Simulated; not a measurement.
# Cost against accuracy in the optics of Ba2CaP2 (model structure)

Settings are changed, step by step, from a base run on Ba2CaP2 (model structure). The structure is a model built here, which may or may not match a known phase.

Main program and level: unnamed code; DFT, PBE, plane-wave PAW, default files, scalar-relativistic, independent-particle optical response without local fields.

## (1) The structure

The cell holds 5 atoms: 2 Ba, 1 Ca and 2 P. Cell: a = 4.168 Å, b = 4.168 Å, c = 36.315 Å, α = 90.0°, β = 90.0°, γ = 120.0°. All N replaced by P in a single layer of Ba2CaN2. Vacuum lies along c. The height across the vacuum is the one that the program set for its solve, not the one typed.

## (2) Relaxation

The structure was built or cut out here, so it is relaxed before any spectrum is computed.

This step: DFT, PBE, plane-wave PAW, default files, scalar-relativistic, relaxation.

File input.yaml:

```yaml
crystal:
  lattice:
    - [4.1684592, 0.0, 0.0]
    - [-2.0842296, 3.60999157, 0.0]
    - [0.0, 0.0, 21.75876208]
  atoms:
    - { symbol: Ba, position: [0.0, 0.0, 0.35620392] }
    - { symbol: Ba, position: [0.33333333, 0.66666667, 0.64379608] }
    - { symbol: Ca, position: [0.66666667, 0.33333333, 0.5] }
    - { symbol: P, position: [0.0, 0.0, 0.57682887] }
    - { symbol: P, position: [0.33333333, 0.66666667, 0.42317113] }
  periodic: [true, true, false]
kpoints:
  mp_grid: { grid: [7, 7, 1] }
scf:
  occupations: { method: fermi_dirac, width: 0.05 }
hamiltonian:
  xc: pbe
  pseudopotentials: { kind: paw }
output:
  forces: true
  stress: true
relax:
  f_tol: 0.02
  max_steps: 50
  cell: {}
```

Command:

```bash
dft run input.yaml --threads 4 --pin off --max-ram 8192MiB --backend cpu --events-out ev --progress --plain --runs-dir out
```

Numbers of over 12 decimals in the logs are rounded to 6 here.

What it wrote:

```text
[...]
cell:  # Å, volume = 673.1043 Å³
    - [4.626271, 0, 0]
    - [-2.313135, 4.006468, 0]
    - [0, 0, 36.315299]
  atoms:
    - { symbol: Ba, position: [-4.774633899264224e-17, -4.4408920922967716e-17, 0.215406] }
    - { symbol: Ba, position: [0.333333, 0.666667, 0.383756] }
    - { symbol: Ca, position: [0.666667, 0.333333, 0.299581] }
    - { symbol: P, position: [-5.0374880631394755e-17, -4.4408920922967716e-17, 0.345243] }
    - { symbol: P, position: [0.333333, 0.666667, 0.253920] }
[key lines of the parts left out:]
SCF converged after 8 iterations
Free energy (F): -15231.648099 eV
Fermi energy:    -1.608304 eV
P = ½ c Tr σ = -0.0275 N/m
```

Wall time 18 s (4 threads of Intel Xeon 6975P-C (Granite Rapids), shared host); peak memory 1.1 GiB.

With the open boundary the program solves in a cell lengthened to 36.3 Å along the normal; volumes below are of that cell.

Step by step:

| step | energy less that of the first step (eV) | largest force component (eV/Å) | volume (Å³) |
| --- | --- | --- | --- |
| 1 | 0.0000 | 1.4868 | 546.48 |
| 2 | -0.5162 | 0.5027 | 569.88 |
| 3 | -0.7403 | 0.1444 | 606.35 |
| 4 | -0.8415 | 0.1471 | 660.25 |
| 5 | -0.8474 | 0.0346 | 667.11 |
| 6 | -0.8478 | 0.0103 | 668.37 |
| 7* | -0.8559 | 0.0106 | 668.37 |
| 8 | -0.8563 | 0.0054 | 673.10 |
| 9* | -0.8564 | 0.0054 | 673.10 |

Relaxation steps marked * repeat the geometry before them on a plane-wave basis chosen anew for their cell, so energy and pressure can jump there.

Forces are held to the 12 operations that the run works with; a distortion that breaks them can't arise in this run.

| cell as run | before | after | change |
| --- | --- | --- | --- |
| a (Å) | 4.168 | 4.626 | +11.0 % |
| b (Å) | 4.168 | 4.626 | +11.0 % |

The atoms that moved most (Å, along periodic axes as changes of fractional coordinates times the final cell, across vacuum about the mean position):

| atom | dx | dy | dz | length |
| --- | --- | --- | --- | --- |
| Ba1 | 0.000 | 0.000 | 0.072 | 0.072 |
| Ba2 | 0.000 | 0.000 | -0.072 | 0.072 |
| P4 | 0.000 | 0.000 | -0.013 | 0.013 |
| P5 | 0.000 | 0.000 | 0.013 | 0.013 |

The relaxed structure:

```xyz
5
Lattice="4.6263 0.0000 0.0000 -2.3131 4.0065 0.0000 0.0000 0.0000 36.3153" Properties=species:S:1:pos:R:3
Ba    0.0000    0.0000    7.8225
Ba    0.0000    2.6710   13.9362
Ca    2.3131    1.3355   10.8794
P     0.0000    0.0000   12.5376
P     0.0000    2.6710    9.2212
```

The relaxation ends with a largest force component of 0.0054 eV/Å.

## (3) Spectrum

With the density converged, the vertical transitions are summed over the zone.

This step: DFT, PBE, plane-wave PAW, default files, scalar-relativistic, independent-particle optical response without local fields.

File input.yaml:

```yaml
crystal:
  lattice:
    - [4.6262709323, 0.0, 0.0]
    - [-2.3131354661, 4.0064681521, 0.0]
    - [0.0, 0.0, 21.11]
  atoms:
    - { symbol: Ba, position: [0.0, 0.0, 0.3551944904] }
    - { symbol: Ba, position: [0.3333333333, 0.6666666667, 0.6448055096] }
    - { symbol: Ca, position: [0.6666666667, 0.3333333333, 0.5] }
    - { symbol: P, position: [0.0, 0.0, 0.5785510211] }
    - { symbol: P, position: [0.3333333333, 0.6666666667, 0.4214489789] }
kpoints:
  mp_grid: { grid: [9, 9, 1] }
scf:
  occupations: { method: fermi_dirac, width: 0.1 }
hamiltonian:
  xc: pbe
  pseudopotentials: { kind: paw }
output:
  optics:
    e_range: [0, 12]
    de: 0.05
    sigma: 0.15
    drude_damping: 0.1
    nscf_kmesh: { grid: [12, 12, 1] }
    bands: { spectra_wanted_up_to: 12 }
```

What it wrote:

```text
[...]
Crystal: 5 atoms, lattice volume = 391.274 Å³
Basis set: ecut = 420 eV, 7673 PW (Γ)
Bands: 25, of which v1, the nominal top of the filled ones, is band 20 counted from 1 (19 counted from 0)
[...]
k-points: 12 of 81
[...]
SCF 1 converged in 12 iterations: F = -15231.664655 eV  dr2 = 8.11e-12
[...]
SCF converged after 12 iterations
Free energy (F): -15231.664655 eV
[...]
Fermi energy:    1.951361 eV
[...]
(head of the table of spectra)
# eps_inf(xx yy zz) = 6.361163 6.361163 5.938596
# eps_inf_bands = all
# eps_inf_summed_bands(xx yy zz) = 6.352644 6.352644 5.930088
# eps_inf_completed(xx yy zz) = 6.361163 6.361163 5.938596
# k_sum = mesh_cells
# eps2_relative_error = 0.0013
# eps_inf_relative_error = 0.0039
# smearing_carriers = left_out (output.optics.smearing_carriers)
# f_sum_n_eff(xx yy zz) = 34.558356 34.558356 34.651191 of n_electrons = 40.000000
# f_sum_n_eff_momentum_only(xx yy zz) = 33.226993 33.226993 33.130146
# n_bands = 109
# n_bands_set_by = photon_energy
# valid_up_to_ev = 16.025394
# evaluated_top_ev = 58.850000
# all_electron_strengths = true
# band_completion = completed
# lanczos_steps = 6
# wanted_up_to_ev = 12.000000
# change_inside_cells = 0.0004 (estimated)
```

The job ended after 83 s (4 threads; peak memory 2.4 GiB; 5.2 min of CPU time).

This step gave:

* static polarisability along x: 9.006 Å
* onset (0.5 % absorbance, or the direct gap if higher): 0.5128 eV
* strongest absorbance peak: 5.281 eV
* peak absorbance: 17.33 %
* least direct gap on the mesh: 0.5128 eV
* bands summed: 109
* spectra valid up to: 16.03 eV
* program's estimate of the k-sum error in Im epsilon: 0.13 %
* electrons in the f-sum: 34.56

Table of absorbance of the free sheet, E ∥ x or y by photon energy; read off at these points:

| photon energy (eV) | absorbance of the free sheet, E ∥ x or y (%) |
| --- | --- |
| 0.000 | 0 |
| 0.250 | 0.00529 |
| 0.500 | 0.750 |
| 0.750 | 1.77 |
| 1.000 | 2.67 |
| 1.250 | 2.75 |
| 1.500 | 3.66 |
| 1.750 | 4.49 |
| 2.000 | 6.99 |
| 2.250 | 7.88 |
| 2.500 | 11.9 |
| 2.700 | 15.0 |
| 2.750 | 14.6 |
| 3.000 | 11.9 |
| 3.250 | 12.5 |
| 3.500 | 10.9 |
| 3.750 | 9.88 |
| 4.000 | 10.8 |
| 4.250 | 12.3 |
| 4.500 | 14.0 |
| 4.750 | 13.6 |
| 5.000 | 14.3 |
| 5.250 | 17.2 |
| 5.300 | 17.3 |
| 5.500 | 14.8 |
| 5.750 | 14.0 |
| 6.000 | 12.5 |
| 6.250 | 11.7 |
| 6.500 | 9.99 |
| 6.750 | 8.33 |
| 7.000 | 6.22 |
| 7.250 | 5.30 |
| 7.500 | 5.23 |
| 7.750 | 5.04 |
| 8.000 | 4.98 |
| 8.250 | 4.81 |
| 8.500 | 4.08 |
| 8.750 | 3.42 |
| 9.000 | 3.39 |
| 9.250 | 3.67 |
| 9.500 | 4.25 |
| 9.750 | 3.75 |
| 10.000 | 4.07 |
| 10.250 | 3.84 |
| 10.500 | 3.91 |
| 10.750 | 4.37 |
| 11.000 | 4.53 |
| 11.250 | 4.74 |
| 11.400 | 4.83 |
| 11.500 | 4.63 |
| 11.750 | 3.63 |
| 12.000 | 3.24 |

The most distinct maxima of the absorbance of the free sheet, E ∥ x or y lie at 2.70 and 5.30 eV, the highest at 5.3 eV. 

## (4) Uniaxial strain, x -2.0 %

How does the response follow a deformation of the cell?

input.yaml: that of step 3 with these lines changed.

```diff
@@ -2,4 +2,4 @@
   lattice:
-    - [4.6262709323, 0.0, 0.0]
-    - [-2.3131354661, 4.0064681521, 0.0]
+    - [4.5337455136, 0.0, 0.0]
+    - [-2.2668727568, 4.0064681521, 0.0]
     - [0.0, 0.0, 21.11]
```

What it wrote:

```text
[...]
Crystal: 5 atoms, lattice volume = 383.449 Å³
Basis set: ecut = 420 eV, 7537 PW (Γ)
Bands: 25, of which v1, the nominal top of the filled ones, is band 20 counted from 1 (19 counted from 0)
[...]
k-points: 25 of 81
[...]
SCF 1 converged in 13 iterations: F = -15231.651421 eV  dr2 = 4.30e-13
[...]
SCF converged after 13 iterations
Free energy (F): -15231.651421 eV
[...]
Fermi energy:    2.027195 eV
[...]
(head of the table of spectra)
# eps_inf(xx yy zz) = 6.672412 6.318994 5.871784
# eps_inf_bands = all
# eps_inf_summed_bands(xx yy zz) = 6.663336 6.309920 5.862779
# eps_inf_completed(xx yy zz) = 6.672412 6.318994 5.871784
# k_sum = mesh_cells
# eps2_relative_error = 0.0063
# eps_inf_relative_error = 0.0059
# smearing_carriers = left_out (output.optics.smearing_carriers)
# f_sum_n_eff(xx yy zz) = 34.459523 34.462945 34.575785 of n_electrons = 40.000000
# f_sum_n_eff_momentum_only(xx yy zz) = 33.174760 33.173751 33.092266
# n_bands = 106
# n_bands_set_by = photon_energy
# valid_up_to_ev = 15.451664
# evaluated_top_ev = 58.550000
# all_electron_strengths = true
# band_completion = completed
# lanczos_steps = 7
# wanted_up_to_ev = 12.000000
# change_inside_cells = 0.0005 (estimated)
```

Wall time 1.9 min (4 threads); peak memory 3.8 GiB.

Numbers from this step:

| Property | Result |
| --- | --- |
| static polarisability along x | 9.529 Å |
| onset (0.5 % absorbance, or the direct gap if higher) | 0.4682 eV |
| strongest absorbance peak | 5.421 eV |
| peak absorbance | 16.57 % |
| least direct gap on the mesh | 0.4682 eV |
| bands summed | 106 |
| spectra valid up to | 15.45 eV |
| program's estimate of the k-sum error in Im epsilon | 0.63 % |
| electrons in the f-sum | 34.46 |

The atoms keep their fractional positions in the strained cell; they aren't relaxed.

The static polarisability goes from 9.01 to 9.53 Å, the least direct gap goes from 0.513 to 0.468 eV, the onset goes from 0.513 to 0.468 eV and the strongest peak goes from 5.28 to 5.42 eV, at 1.4 times the base run's time.

## (5) Results

```json
{"static polarisability along x": "9.01 Å", "onset (0.5 % absorbance, or the direct gap if higher)": "0.513 eV", "strongest absorbance peak": "5.28 eV", "peak absorbance": "17.3 %"}
```

In words: The static polarisability moves in “uniaxial strain, x -2.0 %” (+6 %). Lines 0.15 eV wide carry a tail of absorption under the direct gap, past the threshold already at 0.46 eV. Excitons and phonon-assisted transitions are missing, and so are local fields; PBE gaps are as a rule too small, which pulls the onset down and the polarisability up. In the base run ε includes the program's bounded estimate of what the bands above those summed add. Spin-orbit coupling is left out although heavy atoms are present. In the base run the cell is 21.1 Å high, and the in-plane polarisability is (ε − 1) times that height over 4π; a run in another cell uses its own height.

[Logs are printed without paths, hosts, clocks, repeated set-up lines and the standing remarks that a program may print on its own settings, such as how far it seeks lower states.]

[Hosts, paths, dates, database ids (printed as entryN), source tags and the programs' standing remarks are cut or masked in the printed files.]
